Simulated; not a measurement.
# Quasiparticle gap of HfS2 (layers cut from the bulk crystal)

Wanted: the gap of HfS2 (layers cut from the bulk crystal) with a many-body correction, and the time that it takes.

Main program and level: unnamed code; PBE, then G0W0 on it, plane waves, PAW.

Report form: the programs' logs are mostly left out.

**1. Starting point**

The cell holds 9 atoms: 6 S and 3 Hf. Cell: a = 3.640 Å, b = 3.640 Å, c = 57.100 Å, α = 90.0°, β = 90.0°, γ = 120.0°. It derives from HfS2. Regions: layer 1, 3 atoms (2 S and 1 Hf); layer 2, 3 atoms (2 S and 1 Hf); layer 3, 3 atoms (2 S and 1 Hf). Vacuum lies along c.

The start is a generated structure, not a measured one. In the band run's own cell and settings the largest force is 0.09 eV/Å. Spin-orbit coupling is left out unless a step names it. The Coulomb interaction is cut off across the vacuum.

**2. Relaxing the structure**

The structure is relaxed first.

This step: DFT, PBE-D3(BJ), plane waves, PAW; PAW set soft_1.

Contents of input.yaml:

```yaml
crystal:
  lattice:
    - [3.63966418, 0.0, 0.0]
    - [-1.81983209, 3.1520416411, 0.0]
    - [0.0, 0.0, 57.1]
  atoms:
    - { symbol: S, position: [0.33333333, 0.66666666, 0.368914785] }
    - { symbol: Hf, position: [0.0, 0.0, 0.3939481202] }
    - { symbol: S, position: [0.66666667, 0.33333334, 0.4189814475] }
    - { symbol: S, position: [0.33333333, 0.66666666, 0.4749666727] }
    - { symbol: Hf, position: [0.0, 0.0, 0.5] }
    - { symbol: S, position: [0.66666667, 0.33333334, 0.5250333273] }
    - { symbol: S, position: [0.33333333, 0.66666666, 0.5810185525] }
    - { symbol: Hf, position: [0.0, 0.0, 0.6060518798] }
    - { symbol: S, position: [0.66666667, 0.33333334, 0.631085215] }
  periodic: [true, true, false]
kpoints:
  mp_grid: { grid: [6, 6, 1] }
hamiltonian:
  xc: pbe
  dispersion: d3bj
  pseudopotentials: { kind: paw, paw: { folder: soft_1 } }
scf:
  occupations: { method: fermi_dirac, width: 0.02 }
relax:
  f_tol: 0.01
  max_steps: 100
  cell: {}
```

Launch:

```sh
dft run input.yaml --threads 4 --pin off --max-ram 17510MiB --backend cpu --events-out ev --progress --plain --runs-dir out
```

The job ended after 22 s (4 threads of Arm Neoverse V2, shared host; peak memory 1.3 GiB; 86 s of CPU time).

Step by step:

```csv
step,energy less that of the first step (eV),largest force component (eV/Å),volume (Å³)
1,0.0000,0.2326,655.07
2,-0.0055,0.3846,637.02
3,-0.0544,0.0482,646.49
4,-0.0548,0.0068,646.11
5*,-0.0543,0.0067,646.11
```

Relaxation steps marked * repeat the geometry before them on a plane-wave basis chosen anew for their cell, so energy and pressure can jump there.

The run keeps the 12 symmetry operations that it works with, so distortions that break them were not tested.

```csv
cell as run,before,after,change
a (Å),3.640,3.615,-0.7 %
b (Å),3.640,3.615,-0.7 %
```

The atoms that moved most (Å, along periodic axes as changes of fractional coordinates times the final cell, across vacuum about the mean position):

```csv
atom,dx,dy,dz,length
S7,0.000,0.000,-0.309,0.309
S3,0.000,0.000,0.309,0.309
Hf2,0.000,0.000,0.285,0.285
Hf8,0.000,0.000,-0.285,0.285
S1,0.000,0.000,0.259,0.259
S9,0.000,0.000,-0.259,0.259
S4,0.000,0.000,-0.023,0.023
S6,0.000,0.000,0.023,0.023
```

**3. The PBE band structure**

Levels along a band path and on the mesh show where this functional puts the band edges.

This step: DFT, PBE, plane waves, PAW; PAW set soft_1.

The cell differs from the one that the last finished run ended in (c 57.100 → 52.100 Å).

Contents of input.yaml:

```yaml
crystal:
  lattice:
    - [3.6146916318, 0.0, 0.0]
    - [-1.8073458159, 3.13041478, 0.0]
    - [0.0, 0.0, 52.1]
  atoms:
    - { symbol: S, position: [0.3333333333, 0.6666666667, 0.3613038786] }
    - { symbol: Hf, position: [0.0, 0.0, 0.3892442734] }
    - { symbol: S, position: [0.6666666667, 0.3333333333, 0.4171351214] }
    - { symbol: S, position: [0.3333333333, 0.6666666667, 0.4721230365] }
    - { symbol: Hf, position: [0.0, 0.0, 0.5] }
    - { symbol: S, position: [0.6666666667, 0.3333333333, 0.5278769635] }
    - { symbol: S, position: [0.3333333333, 0.6666666667, 0.5828648786] }
    - { symbol: Hf, position: [0.0, 0.0, 0.6107557266] }
    - { symbol: S, position: [0.6666666667, 0.3333333333, 0.6386961214] }
  periodic: [true, true, false]
kpoints:
  mp_grid: { grid: [6, 6, 1] }
  band_path:
    path:
      - [0, 0, 0]
      - [0.5, 0, 0]
      - [0.3333333333333, 0.3333333333333, 0]
      - [0, 0, 0]
    npoints: 10
hamiltonian:
  xc: pbe
  pseudopotentials: { kind: paw, paw: { folder: soft_1 } }
scf:
  occupations: { method: fermi_dirac, width: 0.02 }
  n_extra_bands: 7
output:
  eigenvalues: true
  forces: true
  stress: true
  write_density: true
  write_potential: true
  elf: true
  volumetric_format: npy
```

The job ended after 13 s (4 threads; peak memory 1.4 GiB).

Numbers from this step:

```yaml
filled_bands: 57
gap: 1.103 eV
valence_top_at: Γ
conduction_bottom_at: M
least_direct_gap: 1.913 eV
cell_height: 52.10 Å
thickness_between_outer_atoms: 14.45 Å
ionisation_potential_top_face: 6.312 eV
electron_affinity_top_face: 5.209 eV
```

Over mesh and path the gap is 1.103 eV, from k = Γ to k = (0.500, 0.000, 0.000). The least direct gap found is 1.913 eV, at k = (0.300, 0.000, 0.000).

The electronic bands at the labelled points (eV, zero at the top of the highest nominally filled band):

```csv
point,band 54,band 55,band 56,band 57,band 58,band 59,band 60,band 61
Γ,-0.05,-0.05,0.00,0.00,1.99,1.99,2.02,2.02
halfway,-0.87,-0.85,-0.61,-0.34,1.57,1.59,1.62,3.27
M,-1.23,-1.10,-1.00,-0.93,1.10,1.17,1.21,4.12
halfway,-1.82,-1.60,-1.42,-1.22,1.91,2.03,2.12,3.85
K,-1.87,-1.80,-1.80,-1.65,2.69,2.78,2.85,3.41
halfway,-1.62,-0.75,-0.64,-0.57,2.24,2.33,2.41,2.51
Γ,-0.05,-0.05,0.00,0.00,1.99,1.99,2.02,2.02
```

ELF in the ca plane at fractional y = 0.000, with atoms of Hf within 0.2 Å of it. It is the smooth field of the valence electrons, not physical close to the nuclei.

Ten even steps from '0' (0.00) to '9' (0.85), each cell a mean:
```
00000000000000000001016999610000000102799940
00000000000000000123323676323310002331477522
00000000000000001357763111367741025775211247
00000000000000013688986313689861037898522479
00000000000000013689987424789972037998632589
00000000000000012578885212588861026887411268
00000000000000000245642343246530014553234324
00000000000000000012114898411110001211699731
00000000000000000000016999610000000002899950
```
Columns run along c (16.0 Å, from fractional 0.22 to 0.53 of the cell), rows up along a (3.6 Å). Atoms in or near the plane, at fractional coordinates: Hf at (0.39, 0.00), Hf at (0.50, 0.00).

Valence density in the ca plane at fractional y = 0.000, with atoms of Hf within 0.2 Å of it. It is the smooth field of the valence electrons, not physical close to the nuclei.

Values in e/Å³, 5 rows by 16 columns, each cell a mean:
```
 0  0  0  0  0  0  0  0  9  6  0  0  0  0 13  2
 0  0  0  0  0  0  0  0  0  0  0  0  0  0  0  0
 0  0  0  0  0  0  0  0  0  0  0  0  0  0  0  0
 0  0  0  0  0  0  0  0  1  1  0  0  0  0  1  0
 0  0  0  0  0  0  0  0 16  9  0  0  0  1 22  2
```
Columns run along c (16.0 Å, from fractional 0.22 to 0.53 of the cell), rows up along a (3.6 Å). Atoms in or near the plane, at fractional coordinates: Hf at (0.39, 0.00), Hf at (0.50, 0.00).

**4. The quasiparticle correction**

G0W0 replaces the xc potential by a self-energy built once from the orbitals of the start. Levels are corrected in the window of bands that the input names, at points of the mesh.

This step: G0W0 on PBE, plane waves, PAW; PAW set soft_1.

input.yaml, the sections that differ from step 3:

```yaml
kpoints:
  mp_grid: { grid: [6, 6, 1] }
scf:
  occupations: { method: fixed }
  convergence: { dr2_threshold: 1.0e-10 }
gw:
  n_empty_bands: 473
  ecut_chi: 50.0
  qp_bands: [v3, c3]
  qp_kpoints: band_edges
  screening: { model: contour_deformation }
# crystal, hamiltonian: as in step 3
# output: removed
```

It took 6 min on 4 threads; peak memory 4.7 GiB; 23 min of CPU time.

This step gave:

- bands summed: 530
- plane waves in the screening matrix: 469
- q-points in the mesh: 36
- G0W0 gap over the corrected points: 1.922 eV
- k of the valence top: 0, 0, 0
- k of the conduction bottom: 0, -0.5, 0
- starting gap on the mesh: 1.103 eV
- Z at the valence top: 0.7447
- Z at the conduction bottom: 0.7541
- least direct G0W0 gap over the corrected points: 2.834 eV

Over 4 of 7 irreducible mesh points the G0W0 gap is 1.922 eV, from k = Γ to k = (0.000, -0.500, 0.000). The PBE gap of this run on the mesh is 1.103 eV. The two states that bound the G0W0 gap lie that far apart at the start, so the correction of the gap is 1.922 − 1.103 = +0.819 eV.

Labels follow the order of the start: v1 is the top filled band, c1 the lowest empty one; levels that stay degenerate share a row, the window can cut a multiplet, doubted levels are not marked in this list, bands outside the window were not corrected, and the list may be a part of the corrected levels. Levels before and after the correction, in eV, zero at the valence-band top of each column:

```csv
,conduction bottom,valence top
Kohn-Sham,1.10,0.00
G0W0,1.92,0.00
```

```csv
,level,occupation,energy (eV)
Kohn-Sham,Γ v3,2,-0.048
Kohn-Sham,Γ v2-v1,2,0.000
Kohn-Sham,Γ c1-c2,0,1.990
Kohn-Sham,Γ c3,0,2.018
Kohn-Sham,(0 -0.5 0) v3,2,-1.098
Kohn-Sham,(0 -0.5 0) v2,2,-1.000
Kohn-Sham,(0 -0.5 0) v1,2,-0.933
Kohn-Sham,(0 -0.5 0) c1,0,1.103
Kohn-Sham,(0 -0.5 0) c2,0,1.173
Kohn-Sham,(0 -0.5 0) c3,0,1.205
G0W0,Γ v3,2,-0.068
G0W0,Γ v2-v1,2,0.000
G0W0,Γ c1-c2,0,2.956
G0W0,Γ c3,0,3.008
G0W0,(0 -0.5 0) v3,2,-1.241
G0W0,(0 -0.5 0) v2,2,-1.116
G0W0,(0 -0.5 0) v1,2,-1.020
G0W0,(0 -0.5 0) c1,0,1.922
G0W0,(0 -0.5 0) c2,0,2.025
G0W0,(0 -0.5 0) c3,0,2.046
```

The parts of the quasiparticle energy for the two states that bound the G0W0 gap, in eV on the run's own scale (QP = start + Σx + Σc − Vxc, with Σc at the quasiparticle energy):

```csv
edge,k,band,start,Σx,Σc,Vxc,Z,QP
valence top,Γ,56,−6.312,−18.668,2.062,−16.407,0.745,−6.511
conduction bottom,"(0.000, -0.500, 0.000)",58,−5.209,−10.213,−3.658,−14.491,0.754,−4.589
```

**5. Spin-orbit coupling**

This run has two-component orbitals with spin-orbit coupling.

This step: DFT, PBE with spin-orbit coupling, plane waves, PAW; PAW set soft_1.

input.yaml, as its differences from that of step 4:

```diff
@@ -18,13 +18,25 @@
   mp_grid: { grid: [6, 6, 1] }
+  band_path:
+    path:
+      - [0.0, 0.0, 0.0]
+      - [0.5, 0.0, 0.0]
+      - [0.3333333333, 0.3333333333, 0.0]
+      - [0.3, 0.0, 0.0]
+    npoints: 1
 hamiltonian:
   xc: pbe
-  pseudopotentials: { kind: paw, paw: { folder: soft_1 } }
+  pseudopotentials: { kind: paw_fr, paw: { folder: soft_1 } }
 scf:
-  occupations: { method: fixed }
-  convergence: { dr2_threshold: 1.0e-10 }
-gw:
-  n_empty_bands: 473
-  ecut_chi: 50.0
-  qp_bands: [v3, c3]
-  qp_kpoints: band_edges
-  screening: { model: contour_deformation }
+  occupations: { method: fermi_dirac, width: 0.02 }
+  n_extra_bands: 14
+magnetization:
+  noncollinear: true
+  spin_orbit: true
+output:
+  eigenvalues: true
+  forces: true
+  stress: true
+  write_density: true
+  write_potential: true
+  elf: true
+  volumetric_format: npy
```

It took 89 s on 4 threads; peak memory 4 GiB.

This step gave:

```
gap                             : 1.040 eV
valence top at                  : Γ
conduction bottom at            : M
least direct gap                : 1.907 eV
cell height                     : 52.10 Å
thickness between outer atoms   : 14.45 Å
ionisation potential (top face) : 6.243 eV
electron affinity (top face)    : 5.203 eV
```

Over mesh and listed points the gap is 1.040 eV, from k = Γ to k = (0.500, 0.000, 0.000). The least direct gap found is 1.907 eV, at k = (0.300, 0.000, 0.000). PBE+SOC against PBE: 1.040 − 1.103 = −0.063 eV, with the same mesh, set of files (read in its fully relativistic form for the spin-orbit run) and cutoff, and both edges at the same k points. The spin-orbit run sees mesh and listed points alone, so its gap is an upper bound: the coupling can move an edge off these points, and the change over the zone, its sign included where it is small, is not known.

**6. Side by side**

Each gap is the least one over the points named; times are wall times on shared hosts, not benchmarks. A G0W0 time includes the run's own self-consistent start. Runs with listed points see these and the mesh alone, so an edge that moves elsewhere is missed. Rows marked * are further runs, not shown as steps, whose inputs differ from the G0W0 step on the same start in the columns given; solver thresholds can differ too. Symmetry makes (0.500, 0.000, 0.000) and (0.000, -0.500, 0.000) one point.

```csv
level,mesh,"files, cutoff","bands summed, screening",points,gap (eV),valence top,conduction bottom,least direct gap (eV),time
PBE,6×6×1,"soft_1 PAW, 420 eV",-,mesh and path,1.103,Γ,"(0.500, 0.000, 0.000)",1.913,13 s
PBE+SOC,6×6×1,"soft_1 PAW, 420 eV",-,mesh and listed points,1.040,Γ,"(0.500, 0.000, 0.000)",1.907,89 s
G0W0@PBE*,6×6×1,"soft_1 PAW, 420 eV","255, 28 eV",4 of 7 irreducible mesh points,1.912,Γ,"(0.000, -0.500, 0.000)",2.855,2.2 min
G0W0@PBE,6×6×1,"soft_1 PAW, 420 eV","530, 50 eV",4 of 7 irreducible mesh points,1.922,Γ,"(0.000, -0.500, 0.000)",2.834,6 min
```

**7. Outcome**

| Quantity | Value |
| --- | --- |
| PBE gap over mesh and path | 1.103 eV, from k = Γ to k = (0.500, 0.000, 0.000) |
| G0W0@PBE gap over 4 of 7 irreducible mesh points | 1.922 eV, from k = Γ to k = (0.000, -0.500, 0.000) |
| PBE+SOC gap over mesh and listed points | 1.040 eV |
| GW settings | 6×6×1 mesh, 473 empty bands, screening to 50 eV, PAW set soft_1 files |
| known limits | finite bands, screening cutoff and k mesh; no spin-orbit coupling in G0W0; screening cutoff under 40 eV in some runs |

Over 4 of 7 irreducible mesh points the G0W0 gap is 1.922 eV, from k = Γ to k = (0.000, -0.500, 0.000). The PBE gap of this run on the mesh is 1.103 eV. The two states that bound the G0W0 gap lie that far apart at the start, so the correction of the gap is 1.922 − 1.103 = +0.819 eV. The valence state moves by −6.511 − (−6.312) = −0.199 eV and the conduction state by −4.589 − (−5.209) = +0.620 eV, on the run's own scale; with 255 bands the edge states move by +0.064 and +0.873 eV, so the split between the edges depends on the bands and cutoff. Both edges that PBE shows over mesh and path lie at k points where levels were corrected. Levels at other points were not corrected, so a lower G0W0 gap elsewhere in the zone is not ruled out. From 255 bands and 28 eV to 530 bands and 50 eV the gap moves by 1.922 − 1.912 = +0.010 eV; bands and screening cutoff rise together, so their parts are not told apart. Two runs can't test a law of convergence, so the limit is not known. PBE+SOC against PBE: 1.040 − 1.103 = −0.063 eV, with the same mesh, set of files (read in its fully relativistic form for the spin-orbit run) and cutoff, and both edges at the same k points. The spin-orbit run sees mesh and listed points alone, so its gap is an upper bound: the coupling can move an edge off these points, and the change over the zone, its sign included where it is small, is not known. What spin-orbit coupling does to the G0W0 levels was not computed, so no sum with the G0W0 gap is formed. The G0W0 runs are scalar-relativistic. No pair of G0W0 runs that differ in the mesh alone is shown (6×6×1 is a supercell whose nearest images lie 22 Å apart), so the error from the mesh is not known here. G0W0 is shown with one set of atomic data (soft_1 PAW), so the error from the files is not known here. A screening cutoff under 40 eV is crude: G0W0@PBE with 255 bands at 28 eV.

[Paths, hosts, dates, memory and timing lines, banners, echoed tables and standing remarks are left out of the program output.]

[Logs are printed without paths, hosts, clocks, repeated set-up lines and the standing remarks that a program may print on its own settings, such as how far it seeks lower states.]

[Runs of the session that timed out or met a known fault of the program may be left out.]

[Cells called generated may have been cut or substituted from an entry of the Crystallography Open Database or the Materials Project.]

[Hosts, paths, dates, database ids (printed as entryN), source tags and the programs' standing remarks are cut or masked in the printed files.]
